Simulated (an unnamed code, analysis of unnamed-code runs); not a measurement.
# V_S (site 2) in Li9S3N (Pm-3m): configuration coordinates and capture (+1/0), part 3 of 3

How strongly does a change of charge at V_S (site 2) couple to the lattice of Li9S3N (Pm-3m)? We take a cell of 104 host atoms with 1 S taken out, with the states relaxed beforehand.

unnamed code; plane-wave PAW DFT, PBEsol; two charge states of a defect supercell on the line between their minima, with what follows for optical transitions and capture.

So far. Step 7 (The coupling): The largest couplings of the defect level to single states of the window: c2 (+1.40 eV) 0.14, c7 (+2.61 eV) 0.053, c8 (+2.85 eV) 0.027, c3 (+1.90 eV) 0.019, c4 (+2.51 eV) 8.2e-4. Step 8 (Masses of the carriers): Second differences of the edge levels at 0.03 Å⁻¹, averaged as inverse masses over directions and degenerate bands, give 0.37 mₑ for electrons and 0.96 mₑ for holes (no spin–orbit coupling). They enter the Sommerfeld factor and the thermal velocity alone.

### Step 9. Capture of an electron, charge +1 to 0

Level of this step: capture-carriers on PBEsol curves and coupling: multiphonon capture in one effective mode (unnamed code).

The curves, the energy released (gap less level) and the coupling give the rate of capture by emission of many phonons. The lines are broadened by 0.8 of the final state's quantum from a parabola through all points (the command fits its own curves, starred points included); the degeneracy counts equivalent final structures from the two point groups; the ions beyond the cell enter as one more mode, at the host's longitudinal optical energy from its linear-response run.

Input file cc1.electron.yaml:

```yaml
curves:
  runs:
    initial: [cc1.qp1_M1.lm1.run, cc1.qp1_M1.lm0.5.run, cc1.qp1_M1.l0.run, cc1.qp1_M1.l0.25.run, cc1.qp1_M1.l0.5.run, cc1.qp1_M1.l0.75.run, cc1.qp1_M1.l1.run, cc1.qp1_M1.l1.5.run, cc1.qp1_M1.l2.run]
    final: [cc1.q0.lm1.run, cc1.q0.lm0.5.run, cc1.q0.l0.run, cc1.q0.l0.25.run, cc1.q0.l0.5.run, cc1.q0.l0.75.run, cc1.q0.l1.run, cc1.q0.l1.5.run, cc1.q0.l2.run]
    polar_host:
      electronic_epsilon: 4.54
      static_epsilon: 11.18
      phonon_energy: "54.8 meV"
energy_released: "1.217 eV"
coupling: 3.53e-05
coupling_at: final
degeneracy: 1
carrier:
  effective_mass: 0.367
  charge_ratio: -1
  epsilon: 11.18
temperatures: [77, 150, 250, 300, 350, 500]
broadening: "30.9 meV"
```

Launch:

```
$ dft capture-carriers cc1.electron.yaml
```

The log of the run:

```text
initial          Q = 1.0981 u^1/2 Å, phonon energy 0.04386 eV, fitted to 0.00523 eV r.m.s.
final            Q = 0.0461 u^1/2 Å, phonon energy 0.03902 eV, fitted to 0.01167 eV r.m.s.
crossing         none
off the line     0.0000 u^1/2 Å at the most
beyond the cell  phonon energy 0.05480 eV, Huang–Rhys factor 4.4701, in the rates and not in the crossing
volume           1298.40 Å^3
   T (K)   rate (1/s)   Sommerfeld   C (cm^3/s)     σ (cm^2)
    77.0     3.6778e3     1.7397e1   8.3075e-17   8.5055e-24
   150.0     4.4725e3     1.2468e1   7.2402e-17   5.3110e-24
   250.0     9.3183e3     9.6671e0   1.1696e-16   6.6458e-24
   300.0     1.4569e4     8.8312e0   1.6706e-16   8.6652e-24
   350.0     2.2804e4     8.1831e0   2.4229e-16   1.1635e-23
   500.0     7.6623e4     6.8686e0   6.8333e-16   2.7455e-23
```

Elapsed: 0.54 s, on 4 threads of Arm Neoverse V1, shared host.

### Step 10. Capture of a hole, charge 0 to +1

The curves, the energy released (the level) and the coupling give the rate of capture by emission of many phonons. The lines are broadened by 0.8 of the final state's quantum from a parabola through all points (the command fits its own curves, starred points included); the degeneracy counts equivalent final structures from the two point groups; the ions beyond the cell enter as one more mode, at the host's longitudinal optical energy from its linear-response run.

Input file cc1.hole.yaml:

```yaml
curves:
  runs:
    initial: [cc1.q0.lm1.run, cc1.q0.lm0.5.run, cc1.q0.l0.run, cc1.q0.l0.25.run, cc1.q0.l0.5.run, cc1.q0.l0.75.run, cc1.q0.l1.run, cc1.q0.l1.5.run, cc1.q0.l2.run]
    final: [cc1.qp1_M1.lm1.run, cc1.qp1_M1.lm0.5.run, cc1.qp1_M1.l0.run, cc1.qp1_M1.l0.25.run, cc1.qp1_M1.l0.5.run, cc1.qp1_M1.l0.75.run, cc1.qp1_M1.l1.run, cc1.qp1_M1.l1.5.run, cc1.qp1_M1.l2.run]
    polar_host:
      electronic_epsilon: 4.54
      static_epsilon: 11.18
      phonon_energy: "54.8 meV"
energy_released: "1.148 eV"
coupling: 0.000247
coupling_at: initial
degeneracy: 1
carrier:
  effective_mass: 0.964
  charge_ratio: 0
  epsilon: 11.18
temperatures: [150, 200, 250, 300, 350, 600]
broadening: "35.3 meV"
```

Launch:

```
$ dft capture-carriers cc1.hole.yaml
```

The log of the run:

```text
initial          Q = 1.0300 u^1/2 Å, phonon energy 0.03902 eV, fitted to 0.01167 eV r.m.s.
final            Q = -0.0221 u^1/2 Å, phonon energy 0.04386 eV, fitted to 0.00523 eV r.m.s.
crossing         Q = 2.6231 u^1/2 Å, 0.4622 eV over the initial minimum, past the computed points
off the line     0.0000 u^1/2 Å at the most
[...]
volume           1298.40 Å^3
   T (K)   rate (1/s)   Sommerfeld   C (cm^3/s)     σ (cm^2)
   150.0     1.8607e6     1.0000e0   2.4159e-15   2.8722e-22
   200.0     2.6176e6     1.0000e0   3.3987e-15   3.4993e-22
   250.0     3.8324e6     1.0000e0   4.9759e-15   4.5823e-22
   300.0     5.5714e6     1.0000e0   7.2339e-15   6.0812e-22
   350.0     7.8737e6     1.0000e0   1.0223e-14   7.9567e-22
   600.0     2.6837e7     1.0000e0   3.4845e-14   2.0713e-21
```

Wall time 0.58 s (4 threads).

With curves fitted to degree 4 the command refused:

```text
Error: invalid value for `curves`: the initial curve: the fitted polynomial of degree 4 falls without bound. Take an even degree from 2, another one if this is even, or add points further out
```

### Step 11. Outcome

| Item | Value |
| --- | --- |
| level (plus 1/0) above the valence top | 1.15 eV |
| ΔQ | 1.08 amu½ Å |
| relaxation energy of charge plus 1 | 0.27 eV |
| relaxation energy of charge 0 | 0.22 eV |
| effective phonon of charge 0 | 39 meV |
| Huang–Rhys factor of charge 0 | 5.7 |
| vertical level, plus 1 to 0 | 1.58 eV above the valence top |
| vertical level, 0 to plus 1 | 0.67 eV above the valence top |
| coupling to the filled band states v2 v3 v4 | 2.5e-4 eV amu⁻½ Å⁻¹ |
| coupling to the empty band states c1 | 3.5e-5 eV amu⁻½ Å⁻¹ |

**Reading.** A change of charge +1/0 moves the atoms by ΔQ = 1.08 amu½ Å and the cell's lattice takes up 0.27 eV (charge +1) and 0.22 eV (charge 0). From the lower to the upper state's minimum the largest moves are 0.11 to 0.12 Å, by 8 Li atoms, 2.5 Å from the defect's centre. One parabola misses the points of the lower curve by much, through anharmonicity or a point on another state, so phonon energy and S are rough. From the cell's curves alone, an electron falling from the conduction bottom emits at 1.00 eV, and lifting it back takes 1.48 eV. For +1 to 0, the corrected one-particle levels (1.31 and 1.94 eV) miss the vertical level from total energies (1.58 eV) by up to 0.35 eV; PBEsol's curvature in the occupation and the error of the finite-size corrections both go into that miss. For 0 to +1, the corrected one-particle levels (1.13 and 0.34 eV) miss the vertical level from total energies (0.67 eV) by up to 0.46 eV; PBEsol's curvature in the occupation and the error of the finite-size corrections both go into that miss. With the corrections the emission is 0.78 eV, not 1.00: the difference comes from what the ions beyond the cell would take up later and the corrections and alignments at the two structures. Along this line the defect level barely couples to the empty band states taken, so the printed electron coefficient (1.7e-16 cm³/s at 300 K) isn't taken as a result: other states of the band, or modes off this line, can couple more. Along this line the defect level barely couples to the filled band states taken, so the printed hole coefficient (7.2e-15 cm³/s at 300 K) isn't taken as a result: other states of the band, or modes off this line, can couple more. One coordinate stands for all modes. Where the curves cross high up or not at all, a rate falls steeply with the energy released, so the functional's gap error can move it by orders of magnitude. Ions beyond the cell can't answer the change of charge, so relaxation energies and S on the line, which come from uncorrected cell energies, are too small in ionic hosts, in small cells by a factor that can pass two. The runs told in this session's steps took 11 min of wall time together, on 4 threads. Keep in mind: sampling at the zone centre alone can move energies of charged and open-shell states by tenths of an eV or more in cells of this size; PBEsol makes the gap too small and tends to spread out bound carriers.

[Logs are printed without paths, hosts, clocks, repeated set-up lines and the standing remarks that a program may print on its own settings, such as how far it seeks lower states.]

[Hosts, paths, dates, database ids (printed as entryN), source tags and the programs' standing remarks are cut or masked in the printed files.]

[For some hosts the program warned that the k-mesh of the response run may be too coarse for force constants and the static dielectric constant; such warnings are not shown here.]
